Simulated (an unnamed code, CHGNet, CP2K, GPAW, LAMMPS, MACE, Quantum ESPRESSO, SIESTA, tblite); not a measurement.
# Aqueous Li+ and I-, 1.5 mol of salt per kg of water at 360 K (110 atoms) in other programs, against a plane-wave reference

How near do other programs and methods come to a plane-wave reference for aqueous Li+ and I-, 1.5 mol of salt per kg of water at 360 K (110 atoms)? A plane-wave run serves as the reference.

Main program and level: unnamed code; Kohn-Sham DFT, PBE, PAW, plane waves.

## (1) Starting point

The cell holds 110 atoms: 36 O, 72 H, 1 Li and 1 I. Its edges and angles: a = 10.442 Å, b = 10.442 Å, c = 10.442 Å, α = 90.0°, β = 90.0°, γ = 90.0°. 36 H2O, 1 Li+, 1 I- placed at random, at 1.14 g/cm³; overlaps pushed apart, then 10 ps at 420 K with Joung-Cheatham ions (J. Phys. Chem. B 112, 9020 (2008)); SPC/E water (Berendsen, Grigera and Straatsma, J. Phys. Chem. 91, 6269 (1987)). Snapshot after 20 ps at 360 K and fixed volume.

## (2) Reference: unnamed code, plane waves

The PAW files are the set soft_2.

input.yaml

```yaml
crystal:
  lattice:
    - [10.44226, 0.0, 0.0]
    - [0.0, 10.44226, 0.0]
    - [0.0, 0.0, 10.44226]
  atoms:
    - { symbol: O, position: [0.42411, 0.03145, 0.0498] }
    - { symbol: H, position: [0.38477, 0.03311, 0.13709] }
    - { symbol: H, position: [0.45501, 0.11919, 0.02704] }
    - { symbol: O, position: [0.18334, 0.05282, 0.55987] }
    [... 100 atom lines left out ...]
    - { symbol: H, position: [0.47115, 0.8652, 0.452] }
    - { symbol: O, position: [0.15109, 0.71725, 0.41141] }
    - { symbol: H, position: [0.1663, 0.75453, 0.4983] }
    - { symbol: H, position: [0.09875, 0.63748, 0.41963] }
    - { symbol: Li, position: [0.87977, 0.10412, 0.22349] }
    - { symbol: I, position: [0.87535, 0.17902, 0.73468] }
kpoints:
  mp_grid: { grid: [1, 1, 1] }
hamiltonian:
  xc: pbe
scf:
  occupations: { method: fermi_dirac, width: 0.05 }
output:
  forces: true
  eigenvalues: true
  populations: true
  stress: true
```

Launch:

```console
$ dft run input.yaml --threads 8 --pin off --max-ram 15872MiB --backend cpu --events-out ev --progress --plain --runs-dir out
```

Numbers of over 12 decimals in the logs are rounded to 6 here.

Output:

```text
[...]
Pseudopotentials: kind: paw
Pseudopotential: O, paw, valence charge 6, recommended cutoff 420 eV (normal), O.paw
Pseudopotential: H, paw, valence charge 1, recommended cutoff 420 eV (normal), H.paw
Pseudopotential: Li, paw, valence charge 3, recommended cutoff 420 eV (normal), Li.paw
Pseudopotential: I, paw, valence charge 17, recommended cutoff 420 eV (normal), I.paw
[... 5 lines on functional and potentials left out ...]
Crystal: 110 atoms, lattice volume = 1138.632 Å³
Basis set: ecut = 420 eV, 22143 PW (Γ), exchange–correlation on 144×144×144 points (8 copies of the dense FFT grid, shifted against one another)
Bands: 264, of which v1, the nominal top of the filled ones, is band 154 counted from 1 (153 counted from 0)
Symmetry: 1 space group operations
Space group: P1 (ITA 1), of the structure as read, at distance tolerance 1.0e-4 Å
k-points: 1
[... 9 lines on functional and potentials left out ...]
Initial density: superposition of atomic densities (neutral atoms: chi_scale 0, normalization atom), corrected by the library's trained network
Initial wavefunctions: pseudopotential atomic-orbital guess
[...]
SCF iter   1: F=—  HF=-29304.208399 eV  |F-HF|=—  |Δ(HF+E_count)|=         —  Δρ=3.16e-3  dr2=1.53e-1  ethr=1.77e-3  ⟨swp⟩=6.0  Hψ=1243  notcnv=0  defer=71
preconditioner: auto → Resta (q_TF=auto, 2.194 Å⁻¹)  ε∞=2.2  [insulator: Δε(μ)=3.709 eV  Ē_g=17.407 eV  σ=0.050 eV  W_gap=1.00  n_scr=202 (ndim 8)  ℏωp=18.9 eV  f_vac=0.266  D(μ)=0.00/eV (n_scr^D=0)  ε∞_Penn≈2.2]
[...]
SCF iter   8: F=—  HF=-29304.117314 eV  |F-HF|=—  |Δ(HF+E_count)|=   4.74e-7  Δρ=4.71e-6  dr2=1.94e-7  ethr=3.25e-11  ⟨swp⟩=17.0  Hψ=2071  notcnv=0
SCF iter   9: F=-29304.117314 eV  HF=-29304.117314 eV  |F-HF|=3.58e-9  |Δ(HF+E_count)|=  3.60e-10  Δρ=9.28e-7  dr2=8.95e-9  ethr=3.25e-11  ⟨swp⟩=4.0  Hψ=720  notcnv=0
SCF 1 converged in 9 iterations: F = -29304.117314 eV  dr2 = 8.95e-9
[...]
SCF converged after 9 iterations
Free energy (F): -29304.117314 eV
Harris-Foulkes:  -29304.117314 eV  (|F-HF|=3.58e-9)
Internal energy: -29304.117314 eV  (E = F + TS)
E sigma→0 (E₀):  -29304.117314 eV
Fermi energy:    0.197111 eV
--- Per-component energies (eV) ---
[...]
Σ components = -29304.117314   (vs F -29304.117314, Δ=0.00e0)
--- Forces (eV/Å), atoms counted from 1 ---
  atom   1  O     -0.13151746    -0.25563044     0.29488480
  atom   2  H      0.16197313     0.20670628    -0.47596586
  atom   3  H     -0.34710600    -0.64577644     0.20708497
  atom   4  O     -0.30933430    -0.40906198    -0.15167020
[...]
atom 110  I     -0.39044415    -0.02932283     0.14770466
  max |Σ_I F_I| component: 2.69e-5 eV/Å
--- Stress (GPa, compression-positive) ---
       -2.033606       0.328111      -0.880556
        0.328111      -1.498802       0.384091
       -0.880556       0.384091      -1.928355
  P = ⅓ Tr σ = -1.8203 GPa (-18.203 kbar)
--- Band table (eV) ---
  k-point 0: bands = ["-44.4920", "-44.4878", "-44.4663", "-44.4436", [... 248 levels ...], "10.8362", "10.8811", "10.9432", "11.0382", "11.0473", "11.1085", "11.1597", "11.2088", "11.2728", "11.3765", "11.3953", "11.4806"]
--- Löwdin populations: 110 sites ---
  site symbol       q [e]
     0      O      6.7194
     1      H      0.6147
     2      H      0.6277
[...]
109      I     17.4837
  spilling = 0.010461 (of n_electrons = 308.000000)
```

Wall time 5.3 s (8 threads of Arm Neoverse V2, shared host); peak memory 1.3 GiB.

The run gave:

```yaml
free_energy: -29304.1173 eV
free_energy_per_atom: -266.4011 eV/atom
scf_cycles: 9
pressure: -1.82 GPa
r_m_s_force_component: 0.5483 eV/Å
longest_force: 1.693 eV/Å
fermi_energy: 0.1971 eV
spacing_of_highest_filled_and_lowest_empty_level: 3.643 eV
spilling_of_the_projection: 0.01046
```

Neighbours are counted within 1.21 Å (H-O), 2.58 Å (O-Li).

Length of the force by element and coordination:

| element | coordination | atoms | mean length of the force (eV/Å) | spread | least | most |
| --- | --- | --- | --- | --- | --- | --- |
| H | all | 72 | 1.00 | 0.324 | 0.267 | 1.69 |
| I | all | 1 | 0.418 | 0 | 0.418 | 0.418 |
| Li | all | 1 | 0.279 | 0 | 0.279 | 0.279 |
| O | all | 36 | 0.687 | 0.237 | 0.185 | 1.33 |
| O | 2 | 31 | 0.722 | 0.228 | 0.185 | 1.33 |
| O | 3 | 5 | 0.467 | 0.164 | 0.194 | 0.663 |

Löwdin charges by element and coordination (they lack the spilled electrons, 0.029 e an atom on average):

| element | coordination | atoms | mean charge (e) | spread | least | most |
| --- | --- | --- | --- | --- | --- | --- |
| H | all | 72 | 0.387 | 0.0135 | 0.345 | 0.410 |
| I | all | 1 | -0.484 | 0 | -0.484 | -0.484 |
| Li | all | 1 | 0.767 | 0 | 0.767 | 0.767 |
| O | all | 36 | -0.693 | 0.0252 | -0.747 | -0.639 |
| O | 2 | 31 | -0.688 | 0.0231 | -0.743 | -0.639 |
| O | 3 | 5 | -0.722 | 0.0158 | -0.747 | -0.704 |

The levels nearest the highest filled one (over half full), pooled over k-points and spins:

| level less the highest filled one (eV) | occupation |
| --- | --- |
| -0.669 | 2 |
| -0.661 | 2 |
| -0.440 | 2 |
| -0.338 | 2 |
| -0.279 | 2 |
| 0 | 2 |
| 3.64 | 0 |
| 5.15 | 0 |
| 5.37 | 0 |
| 5.48 | 0 |
| 5.54 | 0 |
| 5.59 | 0 |

## (3) Structure statistics

Density 1.14 g/cm³, 10.35 Å³ an atom.

g(r), total and by pair (bins of 0.2 Å):

| r (Å) | total | H-H | H-O | H-I | H-Li | O-O | O-I |
| --- | --- | --- | --- | --- | --- | --- | --- |
| 0.90 | 2.75 | 0.00 | 6.45 | 0.00 | 0.00 | 0.00 | 0.00 |
| 1.10 | 2.63 | 0.00 | 6.15 | 0.00 | 0.00 | 0.00 | 0.00 |
| 1.30 | 0.00 | 0.00 | 0.00 | 0.00 | 0.00 | 0.00 | 0.00 |
| 1.50 | 0.06 | 0.00 | 0.15 | 0.00 | 0.00 | 0.00 | 0.00 |
| 1.70 | 1.47 | 2.50 | 0.94 | 0.00 | 0.00 | 0.00 | 0.00 |
| 1.90 | 0.66 | 0.36 | 1.14 | 0.00 | 0.00 | 0.00 | 0.00 |
| 2.10 | 0.57 | 0.78 | 0.40 | 0.00 | 0.00 | 0.00 | 0.00 |
| 2.30 | 0.63 | 1.21 | 0.23 | 1.17 | 0.00 | 0.00 | 0.00 |
| 2.50 | 0.67 | 1.07 | 0.31 | 2.06 | 1.90 | 0.32 | 0.00 |
| 2.70 | 0.96 | 0.92 | 0.47 | 1.79 | 5.06 | 2.63 | 0.00 |
| 2.90 | 0.96 | 0.83 | 0.90 | 0.76 | 1.52 | 1.77 | 0.00 |
| 3.10 | 0.96 | 0.74 | 1.25 | 0.00 | 0.00 | 1.03 | 0.00 |
| 3.30 | 1.18 | 1.02 | 1.39 | 0.00 | 0.60 | 1.23 | 1.18 |
| 3.50 | 1.17 | 1.01 | 1.44 | 1.04 | 0.00 | 0.75 | 5.07 |
| 3.70 | 1.06 | 1.00 | 1.13 | 1.86 | 0.44 | 1.12 | 0.00 |
| 3.90 | 1.12 | 1.33 | 1.06 | 0.81 | 1.22 | 0.55 | 0.81 |
| 4.10 | 0.91 | 0.94 | 0.86 | 1.14 | 0.73 | 1.12 | 0.00 |
| 4.30 | 0.93 | 0.95 | 0.93 | 1.75 | 1.02 | 0.83 | 0.00 |
| 4.50 | 1.00 | 0.96 | 1.00 | 1.56 | 0.60 | 1.10 | 1.27 |
| 4.70 | 1.06 | 1.11 | 0.93 | 0.56 | 1.70 | 1.20 | 2.85 |
| 4.90 | 1.16 | 1.20 | 1.11 | 1.57 | 1.84 | 1.14 | 1.59 |
| 5.10 | 0.98 | 0.93 | 0.99 | 0.73 | 0.95 | 1.07 | 1.46 |

Bonds by pair of elements; cutoffs follow the first minimum of g(r), held within bounds set by covalent radii, and pairs that aren't listed don't count as bonded:

```csv
pair A-B,cutoff (Å),bonds,mean length (Å),spread (Å),shortest (Å),B about A,A about B
H-O,1.21,72,1,0,1,1,2
O-Li,2.58,5,2.08,0.059,1.99,0.139,5
```

How many atoms have how many bonded neighbours:

| element | mean | 0 | 1 | 2 | 3 | 5 |
| --- | --- | --- | --- | --- | --- | --- |
| H | 1 | 0 | 72 | 0 | 0 | 0 |
| I | 0 | 1 | 0 | 0 | 0 | 0 |
| Li | 5 | 0 | 0 | 0 | 0 | 1 |
| O | 2.14 | 0 | 0 | 31 | 5 | 0 |

Hydrogen bonds between water molecules (O–O under 3.5 Å, H–O···O angle under 30°):

| hydrogen bonds to other water | molecules |
| --- | --- |
| 0 | 0 |
| 1 | 3 |
| 2 | 5 |
| 3 | 17 |
| 4 | 9 |
| 5 | 2 |

First shells of the ions:

```
ion  count                 shell  mean number
 Li      1  water O within 2.7 A            5
  I      1        H within 3.3 A            6
```

## (4) The other programs

The programs:
- CHGNet: machine-learned potential, published weights.
- CP2K 2026.2: Gaussian basis with GTH pseudopotentials and a plane-wave density; labels give functional, basis (MOLOPT sets; SR short-range, UZH the newer set with its own potentials), grid cutoff/relative cutoff and solver (OT: orbital transformation; TRS4, TC2, SIGN: linear-scaling purification with its sparsity filter), or its built-in tight binding.
- GPAW 26.7.0: PAW with atomic orbitals (LCAO), plane waves or a real-space grid of spacing h.
- MACE: machine-learned potential, published weights.
- Quantum ESPRESSO 7.5: plane waves; labels (QE) give functional, pseudopotential set and cutoffs of waves/density.
- SIESTA 5.4.2: numerical atomic orbitals, whose automatically made sets are far from complete, with PseudoDojo norm-conserving potentials that we converted to its format (checked against plane waves on the same files for H, C, O, Si, Ge and Ca alone); labels give functional, basis size, energy shift and mesh cutoff.
- tblite 0.8.0: extended tight binding, driven from Python.

All use the same cell and atoms; the electronic-structure runs use the same k-mesh, and an electronic temperature of 580 K (0.05 eV) where levels are smeared.

Differences are against the plane-wave reference, forces as r.m.s. over components; share is that over the reference's r.m.s. force, slope the least-squares factor from reference forces to these. Total energies of different programs have different zeros and aren't compared.

```
                                                                      run  Δ force, r.m.s. (meV/Å)  share (%)   slope  Δ pressure (GPa)  Δ gap (eV)  cores  CPU time  memory (GiB)
                                                                reference                        -          -       -                 -           -      8      37 s           1.3
                                                  CHGNet r2SCAN potential                      250       45.6   1.030             -2.00           -      -         -             -
                                           CP2K GFN1-xTB, diagonalisation                      355       64.8   1.167             -3.24           -      -         -             -
                  CP2K PBE+D4, DZVP-MOLOPT-SR, 600/50 Ry, diagonalisation                     34.6       6.31   0.985            -0.471        1.13      -         -             -
            CP2K PBE, DZVP-MOLOPT-SR, 210/50 Ry, diagonalisation (coarse)                     89.9       16.4   0.975             0.250        1.10      -         -             -
            CP2K PBE, DZVP-MOLOPT-SR, 300/50 Ry, diagonalisation (coarse)                     74.4       13.6   0.970             0.143        1.12      -         -             -
                               CP2K PBE, DZVP-MOLOPT-SR, 600/50 Ry, OT CG                     37.1       6.77   0.981             0.100        1.13      -         -             -
CP2K PBE, DZVP-MOLOPT-SR, 600/50 Ry, TC2 filter 1e-04, SCF 1e-05 (coarse)                     37.0       6.75   0.984            0.0717           -      -         -             -
         CP2K PBE, DZVP-MOLOPT-SR, 600/50 Ry, TC2 filter 1e-05, SCF 1e-06                     40.5       7.40   0.978             0.131           -      -         -             -
                     CP2K PBE, DZVP-MOLOPT-SR, 600/50 Ry, diagonalisation                     37.1       6.77   0.981             0.100        1.13      -         -             -
                     CP2K PBE, DZVP-MOLOPT-SR, 600/70 Ry, diagonalisation                     37.1       6.77   0.981             0.100        1.13      -         -             -
             CP2K PBE, SZV-MOLOPT-SR, 600/50 Ry, diagonalisation (coarse)                     1710        312  -1.098              8.95        3.26      -         -             -
                           CP2K PBE, TZVP-UZH, 600/50 Ry, diagonalisation                      109       19.9   0.877             0.659      0.0722      -         -             -
                                             GPAW PBE, LCAO dzp, h 0.18 Å                      423       77.2   0.511                 -       0.202      -         -             -
                                              MACE MP-0b2 small potential                     72.4       13.2   0.904             0.121           -      -         -             -
                                             MACE MP-0b3 medium potential                     68.0       12.4   0.910             0.128           -      -         -             -
                        QE PBE, sssp-1.3.0-efficiency, 35/280 Ry (coarse)                     83.2       15.2   0.896             -7.61     -0.0229      -         -             -
                                 QE PBE, sssp-1.3.0-efficiency, 60/480 Ry                     13.1       2.39   0.984            -0.189     -0.0082      -         -             -
                              SIESTA PBE, DZP, shift 0.01 Ry, mesh 500 Ry                      416       75.9   0.442             0.879       0.111      -         -             -
                     SIESTA PBE, SZP, shift 0.01 Ry, mesh 500 Ry (coarse)                     1481        270  -0.703              3.10       0.630      -         -             -
                              SIESTA PBE, TZP, shift 0.01 Ry, mesh 500 Ry                      447       81.4   0.422             0.858      0.0665      -         -             -
                                                          tblite GFN2-xTB                      264       48.1   1.121             -1.30           -      -         -             -
```

Rows marked coarse were listed beforehand as settings not expected to be converged; some can still land near the reference.

CPU time is summed over cores on a shared host, where runs went side by side, so it is rough.

Left out of this page: tblite IPEA1-xTB (killed or ended with an error).

Runs without a result: CP2K PBE, DZVP-MOLOPT-SR, 600/50 Ry, TC2 filter 1e-03, SCF 1e-04 (not converged, the SCF not settling).

(Part 1 of 2 ends here.)

[Also dropped from logs without a mark: logging warnings of Python, and SIESTA's first energy breakdown and zero terms.]

[Logs are printed without paths, hosts, clocks, repeated set-up lines and the standing remarks that a program may print on its own settings, such as how far it seeks lower states.]

[Hosts, paths, dates, database ids (printed as entryN), source tags and the programs' standing remarks are cut or masked in the printed files.]
